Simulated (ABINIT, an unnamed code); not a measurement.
# MgO (Fm-3m): bands and cutoff in G0W0 with ABINIT, part 2 of 2

Wanted: a converged G0W0 gap of MgO (Fm-3m), or an estimate of the limit.

ABINIT 10.8.3.22 (patched build); PBE and many-body steps on it, plane waves. Known limits of the many-body steps: not at the basis limit; coarse k mesh.

So far. Step 3 (Screening, 4×4×4 mesh, 16 bands, screening to 76.2 eV): Local fields lower ε∞ by 4 %. On a Γ-centred mesh this coarse the value itself is usually too large, while a short band sum pulls it down. Step 4 (16 bands, 76.2 eV): The gap on the mesh goes from 4.89 eV to 7.07 eV, a correction of +2.18 eV.

## (6) 30 bands, 141.5 eV

This step: G0W0 on PBE, plane waves, norm-conserving pseudopotentials.

Contents of run.abi:

```
acell 3*1.0 Angstrom
rprim 
  -0.000000000000 2.097001392700 2.097001392700
  2.097001392700 -0.000000000000 2.097001392700
  2.097001392700 2.097001392700 -0.000000000000
ntypat 2
znucl 12 8
natom 2
typat 1 2
xred 
  0.000000000000 0.000000000000 0.000000000000
  0.500000000000 0.500000000000 0.500000000000
pp_dirpath "pseudos"
pseudos "Mg.upf, O.upf"
ecut 38
ngkpt 4 4 4
nshiftk 1
shiftk 0 0 0
kptopt 1
chksymbreak 0
istwfk *1
occopt 1
irdwfk 1
optdriver 4
nband 30
gwcalctyp 0
ecutsigx 38
symsigma 1
nkptgw 1
kptgw 
  0.0000000000 0.0000000000 0.0000000000
bdgw 
  6 12
ecuteps 5.2
irdscr 1
ppmodel 1
indata_prefix "in"
outdata_prefix "out"
tmpdata_prefix "tmp"
```

On the command line:

```
$ abinit run.abi > log
```

Numbers of over 12 decimals in the logs are rounded to 6 here.

Output:

```text
.Version 10.8.3.22 of ABINIT. v10.8.2 released Aug 2026.

 Symmetries : space group Fm -3 m (#225); Bravais cF (face-center cubic)
[... echo of the input left out ...]
== DATASET  1 ==================================================================
-   mpi_nproc: 1, omp_nthreads: -1 (-1 if OMP is not activated)

--- !DatasetInfo
iteration_state: {dtset: 1, }
dimensions: {natom: 2, nkpt: 8, mband: 30, nsppol: 1, nspinor: 1, nspden: 1, mpw: 1411, }
cutoff_energies: {ecut:  38.0, pawecutdg:  -1.0, }
electrons: {nelect:   1.60000000E+01, charge:   0.00000000E+00, occopt:   1.00000000E+00, tsmear:   1.00000000E-02, }

 SIGMA: Calculation of the GW corrections

 Based on a program developped by R.W. Godby, V. Olevano, G. Onida, and L. Reining.
 Incorporated in ABINIT by V. Olevano, G.-M. Rignanese, and M. Torrent.
.Using double precision arithmetic ; gwpc =  8

[... cell and pseudopotentials left out ...]
--------------------------------------------------------------------------------

 ==== K-mesh for the wavefunctions ====
 Number of points in the irreducible wedge :     8
[... list of points left out ...]
 Together with 48 symmetry operations and time-reversal symmetry
 yields    64 points in the full Brillouin Zone.

 ==== Q-mesh for screening function ====
 Number of points in the irreducible wedge :     8
[... list of points left out ...]
 Together with 48 symmetry operations and time-reversal symmetry
 yields    64 points in the full Brillouin Zone.

 vcoul_init : cutoff-mode = AUXILIARY_FUNCTION
 q-points for optical limit:   1
     1)      0.000010    0.000020    0.000030
 setmesh: FFT mesh size selected  =    32x   32x   32
          total number of points  =        32768

 Number of electrons calculated from density =   16.0000; Expected =   16.0000
[...]
number of q-points in BZ                           64
 number of frequencies for dSigma/dE                 9
 frequency step for dSigma/dE [eV]                0.25
 number of omega for Sigma on real axis              0
 max omega for Sigma on real axis  [eV]           0.00
 zcut for avoiding poles [eV]                     0.10

 EPSILON^-1 parameters (SCR file):
 dimension of the eps^-1 matrix on file             65
 dimension of the eps^-1 matrix used                65
 number of plane-waves for wavefunctions          1411
 number of bands                                    30
 number of q-points in IBZ                           8
 number of frequencies                               2
 number of real frequencies                          1
 number of imag frequencies                          1

 matrix elements of self-energy operator (all in [eV])

 Perturbative Calculation

--- !SelfEnergy_ee
iteration_state: {dtset: 1, }
kpoint     : [   0.000,    0.000,    0.000, ]
spin       : 1
KS_gap     :    4.895
QP_gap     :    7.003
Delta_QP_KS:    2.108
data: !SigmaeeData |
     Band     E0 <VxcDFT>   SigX SigC(E0)      Z dSigC/dE  Sig(E)    E-E0       E
        6   4.841 -20.158 -25.612   4.441   0.810  -0.234 -20.979  -0.822   4.019
        7   4.841 -20.158 -25.612   4.441   0.810  -0.234 -20.979  -0.822   4.019
        8   4.841 -20.158 -25.612   4.441   0.810  -0.234 -20.979  -0.822   4.019
        9   9.736 -13.556  -8.781  -3.274   0.856  -0.168 -12.270   1.286  11.022
       10  20.877  -9.636  -3.703  -4.153   0.860  -0.162  -8.105   1.532  22.409
       11  20.877  -9.636  -3.703  -4.153   0.860  -0.162  -8.105   1.532  22.409
       12  20.877  -9.636  -3.703  -4.153   0.860  -0.162  -8.105   1.532  22.409

== END DATASET(S) ==============================================================
================================================================================

 -outvars: echo values of variables after computation  --------
           etotal      0.0000000000E+00
            nband          30
             nkpt           8
          spgroup         225
 [... the other variables as echoed above ...]

 Calculation completed.
```

Numbers from this step:

```
G0W0 gap on the points computed              : 7.003 eV
starting gap on the mesh                     : 4.895 eV
k of the valence top                         : 0, 0, 0
k of the conduction bottom                   : 0, 0, 0
Z at the valence top                         : 0.81
Z at the conduction bottom                   : 0.856
least direct G0W0 gap on the computed points : 7.003 eV
```

Against G0W0 in ABINIT (4×4×4 mesh, 16 bands, screening to 76.2 eV, Godby-Needs plasmon pole), the gap moves by −0.068 eV.

## (7) Screening, 4×4×4 mesh, 63 bands, screening to 217.7 eV

This step: RPA screening on PBE, plane waves, norm-conserving pseudopotentials.

run.abi: that of step 6 with these lines changed.

```diff
@@ -23,15 +23,8 @@
 irdwfk 1
-optdriver 4
-nband 30
-gwcalctyp 0
-ecutsigx 38
-symsigma 1
-nkptgw 1
-kptgw 
-  0.0000000000 0.0000000000 0.0000000000
-bdgw 
-  6 12
-ecuteps 5.2
-irdscr 1
-ppmodel 1
+optdriver 3
+nband 63
+ecuteps 8
+inclvkb 2
+awtr 1
+symchi 1
 indata_prefix "in"
```

On the command line:

```
$ abinit run.abi > log
```

Output:

```text
.Version 10.8.3.22 of ABINIT. v10.8.2 released Aug 2026.

 Symmetries : space group Fm -3 m (#225); Bravais cF (face-center cubic)
[... echo of the input left out ...]
== DATASET  1 ==================================================================
-   mpi_nproc: 1, omp_nthreads: -1 (-1 if OMP is not activated)

--- !DatasetInfo
iteration_state: {dtset: 1, }
dimensions: {natom: 2, nkpt: 8, mband: 63, nsppol: 1, nspinor: 1, nspden: 1, mpw: 1411, }
cutoff_energies: {ecut:  38.0, pawecutdg:  -1.0, }
[...]
--------------------------------------------------------------------------------
[... chi0 elements left out ...]
 For q-point:  0.000010 0.000020 0.000030
  dielectric constant =   3.1878
  dielectric constant without local fields =   3.4135

  Average fulfillment of the sum rule on Im[epsilon] for q-point    1 :     58.72  [%]
[... wings left out ...]
  q-point number  2        q = ( 0.250000, 0.000000, 0.000000) [r.l.u.]
--------------------------------------------------------------------------------
[... chi0 elements left out ...]
  Average fulfillment of the sum rule on Im[epsilon] for q-point    2 :     72.89  [%]

 [... 6 further q-points ...]
```

This step gave:

| Item | Value |
| --- | --- |
| ε∞ with local fields, on this mesh, along the program's q direction | 3.188 |
| the same without local fields | 3.413 |
| plasma frequency | 34.59 eV |
| plane waves in the screening matrix | 137 |

## (8) 63 bands, 217.7 eV

This step: G0W0 on PBE, plane waves, norm-conserving pseudopotentials.

run.abi: that of step 7 with these lines changed.

```diff
@@ -23,8 +23,15 @@
 irdwfk 1
-optdriver 3
+optdriver 4
 nband 63
+gwcalctyp 0
+ecutsigx 38
+symsigma 1
+nkptgw 1
+kptgw 
+  0.0000000000 0.0000000000 0.0000000000
+bdgw 
+  6 12
 ecuteps 8
-inclvkb 2
-awtr 1
-symchi 1
+irdscr 1
+ppmodel 1
 indata_prefix "in"
```

On the command line:

```
$ abinit run.abi > log
```

Output:

```text
.Version 10.8.3.22 of ABINIT. v10.8.2 released Aug 2026.

 Symmetries : space group Fm -3 m (#225); Bravais cF (face-center cubic)
[... echo of the input left out ...]
== DATASET  1 ==================================================================
-   mpi_nproc: 1, omp_nthreads: -1 (-1 if OMP is not activated)

--- !DatasetInfo
iteration_state: {dtset: 1, }
dimensions: {natom: 2, nkpt: 8, mband: 63, nsppol: 1, nspinor: 1, nspden: 1, mpw: 1411, }
cutoff_energies: {ecut:  38.0, pawecutdg:  -1.0, }
[...]
10  20.877  -9.636  -3.703  -4.535   0.865  -0.156  -8.426   1.210  22.087
       11  20.877  -9.636  -3.703  -4.535   0.865  -0.156  -8.426   1.210  22.087
       12  20.877  -9.636  -3.703  -4.535   0.865  -0.156  -8.426   1.210  22.087

== END DATASET(S) ==============================================================
================================================================================

 -outvars: echo values of variables after computation  --------
           etotal      0.0000000000E+00
            nband          63
             nkpt           8
          spgroup         225
 [... the other variables as echoed above ...]

 Calculation completed.
```

This step gave:

```yaml
g0w0_gap_on_the_points_computed: 7.135 eV
starting_gap_on_the_mesh: 4.895 eV
k_of_the_valence_top: 0, 0, 0
k_of_the_conduction_bottom: 0, 0, 0
least_direct_g0w0_gap_on_the_computed_points: 7.135 eV
```

Against G0W0 in ABINIT (4×4×4 mesh, 30 bands, screening to 141.5 eV, Godby-Needs plasmon pole), the gap moves by +0.132 eV.

## (9) The runs together

```csv
run,mesh,bands,screening cutoff (eV),DFT gap (eV),gap on the mesh (eV),direct (eV),ε∞ used
"16 bands, 76.2 eV",4×4×4,16,76.2,4.895,7.071,7.071,3.18
"30 bands, 141.5 eV",4×4×4,30,141.5,4.895,7.003,7.003,3.18
"63 bands, 217.7 eV",4×4×4,63,217.7,4.895,7.135,7.135,3.19
```

## (10) What came out

```yaml
16_bands_76p2_ev: 7.071 eV
30_bands_141p5_ev: 7.003 eV
63_bands_217p7_ev: 7.135 eV
known_limits: not at the basis limit; coarse k mesh
```

**Reading.** From the first rung to the last the gap moves by +0.06 eV. The gap turns back along the series, so no limit is drawn from it. In the G0W0 runs levels were corrected at 1 k point alone, so a gap called «on the mesh» is the least over those, and an edge elsewhere would be missed. The 4×4×4 mesh is coarse for this cell, which bears on the long-range parts of exchange and screening.

[Paths, hosts, dates, memory and timing lines, banners, echoed tables and standing remarks are left out of the program output.]

[Logs are printed without paths, hosts, clocks, repeated set-up lines and the standing remarks that a program may print on its own settings, such as how far it seeks lower states.]

[Runs of the session that timed out or met a known fault of the program may be left out.]

[Hosts, paths, dates, database ids (printed as entryN), source tags and the programs' standing remarks are cut or masked in the printed files.]

[G0W0 gaps are taken among the corrected bands and points alone; a level outside them can change the order at an edge.]

[Where the unnamed code stands beside ABINIT at settings called matched, ABINIT's density can come from a denser mesh and the files from another edition; pairs whose starting gaps differed by over 0.03 eV were left out, so agreement reads better than it is.]
